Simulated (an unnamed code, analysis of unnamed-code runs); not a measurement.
# A hop of S in MgSc2S4 (Fd-3m), charge 0

Wanted: path and barrier of a jump of S in MgSc2S4 (Fd-3m) at charge 0. The case: V_S hop (3.5 Å), in a cell of 56 host atoms with 1 S taken out.

Calculated with the unnamed code; plane-wave PAW DFT, PBEsol; nudged elastic band between two relaxed defect structures.

### 1. The structure

The cell holds 55 atoms: 8 Mg, 16 Sc and 31 S. Cell: a = 10.581 Å, b = 10.581 Å, c = 10.581 Å, α = 90.0°, β = 90.0°, γ = 90.0°. It derives from MgSc2S4 (space group Fd-3m). Nearest the centre at fractional (0.500, 0.500, 0.617): S54 at 1.75 Å, Sc12 at 1.87 Å, Sc13 at 1.87 Å, S39 at 3.03 Å, S40 at 3.03 Å, Sc18 at 3.17 Å, Sc23 at 3.17 Å, S51 at 3.31 Å.

The cell's shortest repeat is 10.6 Å.

### 2. Relaxation of the start point, charge 0

The ends come first: from an unrelaxed start the top is counted from too high an energy, and the barrier comes out too low. Small random displacements break the symmetry of the ideal sites, so that the defect can distort if it gains by it.

File q0.start/input.yaml:

```yaml
crystal:
  lattice:
    - [10.5807131, 0.0, 0.0]
    - [0.0, 10.5807131, 0.0]
    - [0.0, 0.0, 10.5807131]
  atoms:
    - { symbol: Mg, position: [0.0, 0.0, 0.0] }
    - { symbol: Mg, position: [0.0, 0.5, 0.5] }
    - { symbol: Mg, position: [0.5, 0.0, 0.5] }
    - { symbol: Mg, position: [0.5, 0.5, 0.0] }
    - { symbol: Mg, position: [0.25, 0.25, 0.25] }
    - { symbol: Mg, position: [0.25, 0.75, 0.75] }
    - { symbol: Mg, position: [0.75, 0.25, 0.75] }
    - { symbol: Mg, position: [0.75, 0.75, 0.25] }
    - { symbol: Sc, position: [0.125, 0.125, 0.625] }
    - { symbol: Sc, position: [0.125, 0.625, 0.125] }
    - { symbol: Sc, position: [0.625, 0.125, 0.125] }
    - { symbol: Sc, position: [0.625, 0.625, 0.625] }
    - { symbol: Sc, position: [0.375, 0.375, 0.625] }
    - { symbol: Sc, position: [0.375, 0.875, 0.125] }
    - { symbol: Sc, position: [0.875, 0.375, 0.125] }
    - { symbol: Sc, position: [0.875, 0.875, 0.625] }
    - { symbol: Sc, position: [0.375, 0.125, 0.875] }
    - { symbol: Sc, position: [0.375, 0.625, 0.375] }
    - { symbol: Sc, position: [0.875, 0.125, 0.375] }
    - { symbol: Sc, position: [0.875, 0.625, 0.875] }
    - { symbol: Sc, position: [0.125, 0.375, 0.875] }
    - { symbol: Sc, position: [0.125, 0.875, 0.375] }
    - { symbol: Sc, position: [0.625, 0.375, 0.375] }
    - { symbol: Sc, position: [0.625, 0.875, 0.875] }
    - { symbol: S, position: [0.38308279, 0.11691721, 0.11691721] }
    - { symbol: S, position: [0.88308279, 0.11691721, 0.61691721] }
    - { symbol: S, position: [0.88308279, 0.61691721, 0.11691721] }
    - { symbol: S, position: [0.36691721, 0.36691721, 0.86691721] }
    - { symbol: S, position: [0.36691721, 0.86691721, 0.36691721] }
    - { symbol: S, position: [0.86691721, 0.36691721, 0.36691721] }
    - { symbol: S, position: [0.86691721, 0.86691721, 0.86691721] }
    - { symbol: S, position: [0.36691721, 0.13308279, 0.63308279] }
    - { symbol: S, position: [0.36691721, 0.63308279, 0.13308279] }
    - { symbol: S, position: [0.86691721, 0.13308279, 0.13308279] }
    - { symbol: S, position: [0.86691721, 0.63308279, 0.63308279] }
    - { symbol: S, position: [0.11691721, 0.11691721, 0.38308279] }
    - { symbol: S, position: [0.11691721, 0.61691721, 0.88308279] }
    - { symbol: S, position: [0.61691721, 0.11691721, 0.88308279] }
    - { symbol: S, position: [0.61691721, 0.61691721, 0.38308279] }
    - { symbol: S, position: [0.38308279, 0.38308279, 0.38308279] }
    - { symbol: S, position: [0.38308279, 0.88308279, 0.88308279] }
    - { symbol: S, position: [0.88308279, 0.38308279, 0.88308279] }
    - { symbol: S, position: [0.88308279, 0.88308279, 0.38308279] }
    - { symbol: S, position: [0.13308279, 0.36691721, 0.63308279] }
    - { symbol: S, position: [0.13308279, 0.86691721, 0.13308279] }
    - { symbol: S, position: [0.63308279, 0.36691721, 0.13308279] }
    - { symbol: S, position: [0.63308279, 0.86691721, 0.63308279] }
    - { symbol: S, position: [0.13308279, 0.13308279, 0.86691721] }
    - { symbol: S, position: [0.13308279, 0.63308279, 0.36691721] }
    - { symbol: S, position: [0.63308279, 0.13308279, 0.36691721] }
    - { symbol: S, position: [0.63308279, 0.63308279, 0.86691721] }
    - { symbol: S, position: [0.11691721, 0.38308279, 0.11691721] }
    - { symbol: S, position: [0.11691721, 0.88308279, 0.61691721] }
    - { symbol: S, position: [0.61691721, 0.38308279, 0.61691721] }
    - { symbol: S, position: [0.61691721, 0.88308279, 0.11691721] }
basis:
  ecutwfc: 420
  xc_grid: 2
hamiltonian:
  xc: pbesol
kpoints:
  mp_grid: { grid: [1, 1, 1], shift: [0.25, 0.25, 0.25] }
scf:
  occupations: { method: fixed }
  max_iter: 150
output:
  forces: true
relax:
  f_tol: 0.02
  max_steps: 70
  random_displacement: { amplitude: 0.03, seed: 8045 }
```

Launch:

```
$ dft run input.yaml --threads 32 --pin off --max-ram 84787MiB --backend cuda --events-out ev --progress --plain --runs-dir out --max-vram 78GiB
```

Output:

```text
[...]
Engine: dft, aarch64-unknown-linux-gnu
[...]
Pseudopotential: Mg, paw, valence charge 10, recommended cutoff 420 eV (normal), Mg.paw
Pseudopotential: Sc, paw, valence charge 11, recommended cutoff 420 eV (normal), Sc.paw
Pseudopotential: S, paw, valence charge 6, recommended cutoff 420 eV (normal), S.paw
Functional definition: PBEsol
[...]
Crystal: 55 atoms, lattice volume = 1184.527 Å³
Basis set: ecut = 420 eV, 23031 PW (Γ), exchange–correlation on 144×144×144 points (8 copies of the dense FFT grid, shifted against one another)
Bands: 276, of which v1, the nominal top of the filled ones, is band 221 counted from 1 (220 counted from 0)
[...]
k-points: 1
[...]
SCF 1 converged in 8 iterations: F = -76607.687940 eV  dr2 = 1.61e-6
[...]
relax step   1: F+E_penalty+E_count = -76607.68794038 eV  Δ(F+E_penalty+E_count) = +0.000e0 eV  max|allowed force component| = 4.655e-1 eV/Å  Δτ_max = 0.0000 Å  (8 SCF iters, dr2 threshold 1.00e-5 eV, [...]
[...]
SCF iter   2: F=—  HF=-76607.973369 eV  |F-HF|=—  |Δ(HF+E_count)|=   3.03e-2  Δρ=2.10e-3  dr2=4.34e-2  ethr=4.76e-5  ⟨swp⟩=2.0  Hψ=427  notcnv=0  defer=52
[...]
SCF iter   7: F=-76607.969483 eV  HF=-76607.969483 eV  |F-HF|=2.08e-8  |Δ(HF+E_count)|=   7.46e-7  Δρ=8.85e-6  dr2=2.04e-6  ethr=3.06e-9  ⟨swp⟩=4.0  Hψ=895  notcnv=0
[...]
SCF 5 converged in 7 iterations: F = -76608.131674 eV  dr2 = 4.54e-8
relax step   5: F+E_penalty+E_count = -76608.13167381 eV  Δ(F+E_penalty+E_count) = -2.907e-3 eV  max|allowed force component| = 1.588e-2 eV/Å  Δτ_max = 0.0606 Å  (7 SCF iters, accepted)
SCF converged after 7 iterations
[...]
--- Relaxed structure (5 steps of the walk, 5 accepted, 0 SCFs on fresh bases) ---
[...]
```

The job ended after 4 s (1 × NVIDIA GB200 with 32 threads of Arm Neoverse V2, shared host; peak memory 1.3 GiB; 11 s of CPU time).

Step by step:

| step | energy less that of the first step (eV) | largest force component (eV/Å) |
| --- | --- | --- |
| 1 | 0.0000 | 0.4655 |
| 2 | -0.2815 | 0.4010 |
| 3 | -0.3889 | 0.2301 |
| 4 | -0.4408 | 0.0490 |
| 5 | -0.4437 | 0.0159 |

The atoms that moved most (Å, from the sites as typed, ahead of the random displacement, the mean shift of all atoms taken out):

| atom | dx | dy | dz | length |
| --- | --- | --- | --- | --- |
| Mg6 | 0.363 | -0.367 | -0.364 | 0.632 |
| S54 | -0.061 | 0.058 | 0.041 | 0.093 |
| S39 | -0.060 | 0.041 | 0.058 | 0.092 |
| S40 | -0.038 | 0.053 | 0.054 | 0.085 |
| S53 | 0.058 | -0.058 | 0.018 | 0.084 |
| S37 | 0.057 | 0.016 | -0.058 | 0.083 |
| S41 | -0.020 | -0.051 | -0.051 | 0.075 |
| Sc13 | -0.044 | -0.046 | 0.033 | 0.071 |

Neighbours of S54 at the end:

| atom | distance (Å) |
| --- | --- |
| Mg7 | 2.457 |
| Sc13 | 2.551 |
| Sc12 | 2.552 |
| Sc23 | 2.569 |
| S40 | 3.474 |
| S39 | 3.475 |
| S28 | 3.692 |
| S51 | 3.694 |
| S35 | 3.730 |
| S32 | 3.731 |

This step gave:

```yaml
free_energy: -76608.1317 eV
r_m_s_move_of_the_farther_half_of_the_atoms: 0.03200 Å
largest_move_from_the_ideal_geometry_of_this_structure_a_common_shift_of_the_far_atoms_taken_out: 0.6344 Å
```

The relaxation gained 0.444 eV and ended with a largest force component of 0.016 eV/Å.

### 3. Relaxation of the end point, charge 0

The end point is relaxed in the same cell and settings, so that the two energies compare. Atoms more than 3.2 Å from the middle of the hop start where the first relaxation left them, the nearer ones on or close to their ideal places, with small random displacements.

File q0.end/input.yaml:

```yaml
crystal:
  lattice:
    - [10.5807131, 0.0, 0.0]
    - [0.0, 10.5807131, 0.0]
    - [0.0, 0.0, 10.5807131]
  atoms:
    - { symbol: Mg, position: [-0.00011036, -0.000284, -0.00050967] }
    - { symbol: Mg, position: [0.00143117, 0.49915897, 0.49866211] }
[... 1 atom line left out ...]
    - { symbol: Mg, position: [0.50064044, 0.49936775, -0.00194778] }
[... 1 atom line left out ...]
    - { symbol: Mg, position: [0.28457044, 0.71503493, 0.71495008] }
    - { symbol: Mg, position: [0.74809443, 0.25160083, 0.74892683] }
[... 4 atom lines left out ...]
    - { symbol: Sc, position: [0.625, 0.625, 0.625] }
    - { symbol: Sc, position: [0.375, 0.375, 0.625] }
[... 4 atom lines left out ...]
    - { symbol: Sc, position: [0.375, 0.625, 0.375] }
[... 4 atom lines left out ...]
    - { symbol: Sc, position: [0.625, 0.375, 0.375] }
[... 4 atom lines left out ...]
    - { symbol: S, position: [0.36588734, 0.36658018, 0.86709019] }
[... 10 atom lines left out ...]
    - { symbol: S, position: [0.61691721, 0.61691721, 0.38308279] }
    - { symbol: S, position: [0.38308279, 0.38308279, 0.38308279] }
[... 10 atom lines left out ...]
    - { symbol: S, position: [0.63388382, 0.63402807, 0.86705094] }
[... 2 atom lines left out ...]
    - { symbol: S, position: [0.382651, 0.617349, 0.617349] }
    - { symbol: S, position: [0.61632293, 0.88393948, 0.11774562] }
basis:
  ecutwfc: 420
  xc_grid: 2
hamiltonian:
  xc: pbesol
kpoints:
  mp_grid: { grid: [1, 1, 1], shift: [0.25, 0.25, 0.25] }
scf:
  occupations: { method: fixed }
  max_iter: 150
output:
  forces: true
relax:
  f_tol: 0.02
  max_steps: 70
  random_displacement: { amplitude: 0.01, seed: 8045 }
```

Output:

```text
[...]
Crystal: 55 atoms, lattice volume = 1184.527 Å³
Basis set: ecut = 420 eV, 23031 PW (Γ), exchange–correlation on 144×144×144 points (8 copies of the dense FFT grid, shifted against one another)
Bands: 276, of which v1, the nominal top of the filled ones, is band 221 counted from 1 (220 counted from 0)
[...]
k-points: 1
[...]
SCF 1 converged in 7 iterations: F = -76604.859870 eV  dr2 = 9.87e-6
[...]
relax step   1: F+E_penalty+E_count = -76604.85986980 eV  Δ(F+E_penalty+E_count) = +0.000e0 eV  max|allowed force component| = 8.297e0 eV/Å  Δτ_max = 0.0000 Å  (7 SCF iters, dr2 threshold 1.00e-5 eV,  [...]
[...]
SCF 7 converged in 7 iterations: F = -76608.131786 eV  dr2 = 3.30e-8
relax step   7: F+E_penalty+E_count = -76608.13178579 eV  Δ(F+E_penalty+E_count) = -3.349e-3 eV  max|allowed force component| = 1.939e-2 eV/Å  Δτ_max = 0.0567 Å  (7 SCF iters, accepted)
SCF converged after 7 iterations
[...]
--- Relaxed structure (7 steps of the walk, 7 accepted, 0 SCFs on fresh bases) ---
[...]
```

Wall time 5.6 s (1 × NVIDIA GB200 with 32 threads); peak memory 1.3 GiB.

The steps of the relaxation:

| step | energy less that of the first step (eV) | largest force component (eV/Å) |
| --- | --- | --- |
| 1 | 0.0000 | 8.2974 |
| 2 | -2.4311 | 2.5120 |
| 3 | -3.0285 | 0.8655 |
| 4 | -3.2158 | 0.2660 |
| 5 | -3.2492 | 0.1588 |
| 6 | -3.2686 | 0.0546 |
| 7 | -3.2719 | 0.0194 |

The atoms that moved most (Å, from the sites as typed, ahead of the random displacement):

| atom | dx | dy | dz | length |
| --- | --- | --- | --- | --- |
| Mg6 | -0.339 | 0.342 | 0.357 | 0.600 |
| Mg7 | -0.324 | 0.325 | -0.350 | 0.577 |
| S54 | 0.064 | -0.067 | 0.025 | 0.096 |
| S39 | 0.043 | -0.064 | 0.045 | 0.090 |
| S38 | 0.032 | 0.034 | -0.069 | 0.083 |
| S40 | 0.058 | -0.042 | 0.041 | 0.083 |
| Sc23 | 0.035 | -0.046 | -0.059 | 0.083 |
| S37 | -0.037 | -0.029 | 0.067 | 0.082 |

Neighbours of S54 at the end:

| atom | distance (Å) |
| --- | --- |
| Mg6 | 2.454 |
| Sc13 | 2.551 |
| Sc12 | 2.553 |
| Sc18 | 2.572 |
| S39 | 3.476 |
| S40 | 3.476 |
| S28 | 3.693 |
| S51 | 3.695 |
| S47 | 3.730 |
| S44 | 3.733 |

Read from the output:

| Quantity | Value |
| --- | --- |
| free energy | -76608.1318 eV |
| r.m.s. move of the farther half of the atoms | 0.03043 Å |
| largest move from the ideal geometry of this structure, a common shift of the far atoms taken out | 0.6102 Å |

The relaxation gained 3.272 eV and ended with a largest force component of 0.019 eV/Å. The end lies within 1 meV of the start.

### 4. Nudged elastic band, charge 0

5 movable images are laid between the ends on a pair-potential path, which keeps atoms from colliding in the first guess. Each image feels the true force across the path and a spring force along it. The highest image is set to climb to the top of the path.

This step: plane-wave PAW DFT, PBEsol; nudged elastic band between two relaxed defect structures.

File q0.neb/input.yaml:

```yaml
crystal:
  lattice:
    - [10.5807131, 0.0, 0.0]
    - [0.0, 10.5807131, 0.0]
    - [0.0, 0.0, 10.5807131]
  atoms:
    - { symbol: Mg, position: [-0.00020766, 0.00045704, 0.00023762] }
    - { symbol: Mg, position: [0.00133387, 0.4999, 0.49940941] }
    - { symbol: Mg, position: [0.50055471, -0.00086954, 0.4996776] }
    - { symbol: Mg, position: [0.50054314, 0.50010879, -0.00120048] }
    - { symbol: Mg, position: [0.24976374, 0.25220386, 0.25180646] }
    - { symbol: Mg, position: [0.28447314, 0.71577597, 0.71569738] }
    - { symbol: Mg, position: [0.74799713, 0.25234187, 0.74967412] }
    - { symbol: Mg, position: [0.74806179, 0.75014338, 0.2520331] }
    - { symbol: Sc, position: [0.12492699, 0.12054709, 0.62701778] }
    - { symbol: Sc, position: [0.12479366, 0.62735052, 0.12015795] }
    - { symbol: Sc, position: [0.62358527, 0.12687059, 0.1264789] }
    - { symbol: Sc, position: [0.62831028, 0.62943889, 0.6289915] }
    - { symbol: Sc, position: [0.37099697, 0.37109764, 0.62819638] }
    - { symbol: Sc, position: [0.3740768, 0.87551976, 0.12031197] }
    - { symbol: Sc, position: [0.87407146, 0.37661418, 0.12598645] }
    - { symbol: Sc, position: [0.87995529, 0.87504857, 0.62638944] }
    - { symbol: Sc, position: [0.37411057, 0.12075282, 0.87508734] }
    - { symbol: Sc, position: [0.37110802, 0.62825666, 0.37072317] }
    - { symbol: Sc, position: [0.87409433, 0.12627208, 0.37639637] }
    - { symbol: Sc, position: [0.87986192, 0.62660457, 0.87478111] }
    - { symbol: Sc, position: [0.12398253, 0.37729762, 0.8764012] }
    - { symbol: Sc, position: [0.12400949, 0.87679119, 0.37708754] }
    - { symbol: Sc, position: [0.6225451, 0.37873982, 0.3785808] }
    - { symbol: Sc, position: [0.62339466, 0.87708151, 0.87664743] }
    - { symbol: S, position: [0.38155758, 0.11786296, 0.11753468] }
    - { symbol: S, position: [0.88325832, 0.11693454, 0.61892225] }
    - { symbol: S, position: [0.88323136, 0.61929616, 0.11661287] }
    - { symbol: S, position: [0.36579004, 0.36732122, 0.86783749] }
    - { symbol: S, position: [0.36590194, 0.8679545, 0.36703869] }
    - { symbol: S, position: [0.86432484, 0.36888602, 0.3685639] }
    - { symbol: S, position: [0.86608292, 0.86784934, 0.86760927] }
    - { symbol: S, position: [0.36857759, 0.13347647, 0.63370375] }
    - { symbol: S, position: [0.36837733, 0.63400459, 0.13310881] }
    - { symbol: S, position: [0.86603193, 0.1346569, 0.13431624] }
    - { symbol: S, position: [0.86640544, 0.6320554, 0.63180469] }
    - { symbol: S, position: [0.11624954, 0.11862857, 0.3846827] }
    - { symbol: S, position: [0.12244144, 0.61886797, 0.87767593] }
    - { symbol: S, position: [0.61614896, 0.11885409, 0.88429004] }
    - { symbol: S, position: [0.61140627, 0.62120246, 0.38864754] }
    - { symbol: S, position: [0.37957396, 0.38853369, 0.38832154] }
    - { symbol: S, position: [0.38130768, 0.87865469, 0.87833812] }
    - { symbol: S, position: [0.88176828, 0.38457484, 0.88399546] }
    - { symbol: S, position: [0.88193378, 0.8843283, 0.38425907] }
    - { symbol: S, position: [0.13237133, 0.36636421, 0.63371406] }
    - { symbol: S, position: [0.13269417, 0.8683667, 0.1341092] }
    - { symbol: S, position: [0.63153094, 0.36937629, 0.13623478] }
    - { symbol: S, position: [0.63387458, 0.86823405, 0.63439007] }
    - { symbol: S, position: [0.13254681, 0.13431593, 0.86809049] }
    - { symbol: S, position: [0.13251505, 0.63406532, 0.36600452] }
    - { symbol: S, position: [0.6315976, 0.13653236, 0.36899615] }
    - { symbol: S, position: [0.63378652, 0.63476911, 0.86779823] }
    - { symbol: S, position: [0.1160901, 0.38481868, 0.11826332] }
    - { symbol: S, position: [0.12254271, 0.87803975, 0.6187842] }
    - { symbol: S, position: [0.61131971, 0.38898535, 0.62088279] }
    - { symbol: S, position: [0.61622563, 0.88468052, 0.11849291] }
basis:
  ecutwfc: 420
  xc_grid: 2
hamiltonian:
  xc: pbesol
kpoints:
  mp_grid: { grid: [1, 1, 1], shift: [0.25, 0.25, 0.25] }
scf:
  occupations: { method: fixed }
  max_iter: 150
output:
  forces: true
neb:
  images: 5
  f_tol: 0.04
  climbing: true
  initial_path: idpp
  max_iterations: 45
  order_check: false
  final_atoms:
    - { symbol: Mg, position: [-0.00034376, 0.00077544, 6.269e-05] }
    - { symbol: Mg, position: [-0.00202039, 0.50132095, 0.4997959] }
[... 1 atom line left out ...]
    - { symbol: Mg, position: [0.49924436, 0.50132346, -0.00138725] }
[... 1 atom line left out ...]
    - { symbol: Mg, position: [0.25152391, 0.74898468, 0.74975215] }
    - { symbol: Mg, position: [0.716433, 0.28390682, 0.71691536] }
[... 4 atom lines left out ...]
    - { symbol: Sc, position: [0.62826233, 0.62946238, 0.62880956] }
    - { symbol: Sc, position: [0.36996659, 0.37229426, 0.62782397] }
[... 4 atom lines left out ...]
    - { symbol: Sc, position: [0.37760743, 0.62362861, 0.37817544] }
[... 4 atom lines left out ...]
    - { symbol: Sc, position: [0.62732003, 0.37224763, 0.37048485] }
[... 4 atom lines left out ...]
    - { symbol: S, position: [0.36669219, 0.36657141, 0.86740029] }
[... 10 atom lines left out ...]
    - { symbol: S, position: [0.61995492, 0.6124475, 0.38841123] }
    - { symbol: S, position: [0.38756581, 0.38072594, 0.38803044] }
[... 10 atom lines left out ...]
    - { symbol: S, position: [0.63386317, 0.63443924, 0.86753496] }
[... 2 atom lines left out ...]
    - { symbol: S, position: [0.38773156, 0.61264763, 0.62075587] }
    - { symbol: S, position: [0.61827128, 0.8840992, 0.11664487] }
```

Output:

```text
Warning: neb: disabling space-group detection — the band's intermediate images generally break the endpoint symmetry, so the full k-mesh is solved, and no spatial operation symmetrises the density, ex [...]
[...]
Crystal: 55 atoms, lattice volume = 1184.527 Å³
Basis set: ecut = 420 eV, 23031 PW (Γ), exchange–correlation on 144×144×144 points (8 copies of the dense FFT grid, shifted against one another)
Bands: 276, of which v1, the nominal top of the filled ones, is band 221 counted from 1 (220 counted from 0)
[...]
k-points: 1
[...]
SCF iter   2: F=—  HF=-76608.157759 eV  |F-HF|=—  |Δ(HF+E_count)|=   1.34e-1  Δρ=2.23e-3  dr2=1.08e-1  ethr=1.40e-4  ⟨swp⟩=2.0  Hψ=382  notcnv=0  defer=53
[...]
SCF iter   9: F=-76608.131674 eV  HF=-76608.131674 eV  |F-HF|=3.61e-8  |Δ(HF+E_count)|=   1.50e-7  Δρ=1.69e-6  dr2=6.21e-8  ethr=2.26e-11  ⟨swp⟩=5.0  Hψ=896  notcnv=0
SCF 1 converged in 9 iterations: F = -76608.131674 eV  dr2 = 6.21e-8
[...]
SCF 3 converged in 10 iterations: F = -76607.386759 eV  dr2 = 2.28e-8
[...]
SCF 8 converged in 9 iterations: F = -76607.747658 eV  dr2 = 7.83e-8
[...]
SCF 28 converged in 10 iterations: F = -76607.748315 eV  dr2 = 1.66e-8
[...]
SCF 43 converged in 9 iterations: F = -76607.771471 eV  dr2 = 6.06e-8
[...]
SCF 98 converged in 10 iterations: F = -76607.836270 eV  dr2 = 8.87e-8
[...]
SCF converged after 4 iterations
[...]
```

Elapsed: 34 s, on 1 × NVIDIA GB200 with 32 threads; peak memory 2 GiB.

The path, image by image:

| image | path (Å) | energy (eV) | S54: x, y, z (Å) |
| --- | --- | --- | --- |
| 0 | 0.000 | 0.0000 | 6.468, 4.116, 6.569 |
| 1 | 1.814 | 0.2960 | 6.384, 4.207, 6.507 |
| 2 | 3.628 | 0.8220 | 6.290, 4.311, 6.569 |
| 3 | 5.442 | 1.6240 | 5.288, 5.297, 6.204 |
| 4 | 7.271 | 0.8180 | 4.296, 6.306, 6.574 |
| 5 | 9.099 | 0.2990 | 4.203, 6.388, 6.498 |
| 6 | 10.928 | 0.0000 | 4.102, 6.482, 6.568 |

Numbers from this step:

```yaml
free_energy: -76606.5080 eV
barrier_forward: 1.624 eV
barrier_backward: 1.624 eV
end_less_start: -1.12e-4 eV
hop_length: 3.346 Å
```

Track of the atom that was set to move:

| image | x (Å) | y (Å) | z (Å) | nearest neighbour | distance (Å) |
| --- | --- | --- | --- | --- | --- |
| 0 | 6.468 | 4.116 | 6.569 | Mg | 2.457 |
| 1 | 6.384 | 4.207 | 6.507 | Mg | 2.395 |
| 2 | 6.29 | 4.311 | 6.569 | Sc | 2.467 |
| 3 | 5.288 | 5.297 | 6.204 | Sc | 2.391 |
| 4 | 4.296 | 6.306 | 6.574 | Sc | 2.466 |
| 5 | 4.203 | 6.388 | 6.498 | Mg | 2.392 |
| 6 | 4.102 | 6.482 | 6.568 | Mg | 2.454 |

The band met its tolerance of 0.04 eV/Å after 20 iterations, with image 3 on top (the start counts as 0). S54, which moves farthest between the ends, has 1 Mg at 2.46 Å and 3 Sc at 2.55 Å nearest at the start and 2 Sc at 2.39 Å at the top. In at least one step between neighbouring images a covalent bond changes partner or an atom goes far. The images sample such a step coarsely, so the top may lie higher.

(Part 1 of 2 ends here.)

[Logs are printed without paths, hosts, clocks, repeated set-up lines and the standing remarks that a program may print on its own settings, such as how far it seeks lower states.]

[Hosts, paths, dates, database ids (printed as entryN), source tags and the programs' standing remarks are cut or masked in the printed files.]
